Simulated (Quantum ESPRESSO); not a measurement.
Consider Be2B (Fm-3m).

```
CELL_PARAMETERS angstrom
0.00000 2.33500 2.33500
2.33500 0.00000 2.33500
2.33500 2.33500 0.00000
ATOMIC_POSITIONS crystal
B 0.00000 0.00000 0.00000
Be 0.75000 0.75000 0.75000
Be 0.25000 0.25000 0.25000
```

Absorber: atom 2, with 4 B at 2.02 Å and 6 Be at 2.33 Å (10-fold, site symmetry -43m). Method: Quantum ESPRESSO XSpectra, LDA, excited-electron core hole (neutral cell), 18-atom cell with 5.7 Å between holes, 6×6×6 k points, dipole transitions, Lorentzian half width 0.3 eV up to 4 eV, rising linearly to 2.5 eV at 25 eV.

**Question.** Where do the maxima of the Be K edge fall?

Main maxima up to 24 eV above the zero (height): 0.3 eV (0.33), 4.7 eV (2.31) and 12.2 eV (1.31). A K edge sees empty p states on the absorber. The total-energy difference is 113.32 eV. One term is added: -4.44 eV, since the hole is spin-paired here and a spin-polarised one costs that much less in the free atom (computed apart). The photon energy is then 108.88 eV. The tabulated edge of the element is 111.5 eV. The functional leaves an error in such absolute values: in the free atom LDA prices this hole 1.6 eV below PBE (computed apart), and PBE is itself good to a few eV.

The Be K spectrum (energy from the energy zero of the input (xe0, at the border of filled and empty states); intensity scaled to a mean of 1 over the first 20 eV; the points at xe0, where the cut of filled states can leave a spike, are interpolated):

```
E (eV)  intensity
  -2.0       0.03
  -1.0       0.05
   0.0       0.25
   1.0       0.26
   2.0       0.18
   3.0       0.24
   4.0       1.43
   5.0       2.06
   6.0       1.46
   7.0       1.18
   8.0       1.16
   9.0       1.21
  10.0       1.25
  11.0       1.27
  12.0       1.31
  13.0       1.30
  14.0       1.24
  15.0       1.08
  16.0       0.91
  17.0       0.76
  18.0       0.65
  19.0       0.61
  20.0       0.56
  21.0       0.51
  22.0       0.48
  23.0       0.48
  24.0       0.47
  25.0       0.46
  26.0       0.44
  27.0       0.43
  28.0       0.44
  29.0       0.46
  30.0       0.49
  31.0       0.53
  32.0       0.56
```

The holes are only 5.7 Å apart, so the shape is probably not converged with cell size; no larger cell was run here. The structure is a published determination, not relaxed.

Run times and hardware (LDA, Be2B, cutoff 43 Ry), on shared hosts:

| program | run | atoms | k-mesh | core hole | hardware | wall time |
| --- | --- | --- | --- | --- | --- | --- |
| Quantum ESPRESSO's pw.x | SCF | 3 | 10×10×10 | – | 4 MPI ranks of AMD EPYC 7R43 (Zen 3) | 3.7 s |
| Quantum ESPRESSO's pw.x | SCF | 18 | 5×5×5 | XCH | 4 MPI ranks of AMD EPYC 7R43 (Zen 3) | 53 s |
| Quantum ESPRESSO's xspectra.x | a stored spectrum broadened anew | 18 | 6×6×6 | XCH | 1 thread of AMD EPYC 7R43 (Zen 3) | 7.7 s |

Each time is that of one step. Some steps read the files of earlier runs, which need not all be listed here.

[Banner, clock and machine lines of the logs are left out without a mark of their own.]

[Logs are printed without paths, hosts, clocks, repeated set-up lines and the standing remarks that a program may print on its own settings, such as how far it seeks lower states.]

[Hosts, paths, dates, database ids (printed as entryN), source tags and the programs' standing remarks are cut or masked in the printed files.]

[Lists of maxima count a maximum above −3 eV only where it reaches 4 % of the highest in the window and stands out from its surroundings by 2 % of it (1.5 % where it reaches 55 %); shoulders and weaker maxima are passed over, and of the rest the first, up to two pre-edge ones and the few strongest are named.]

[This study's Quantum ESPRESSO runs used version 7.5.]
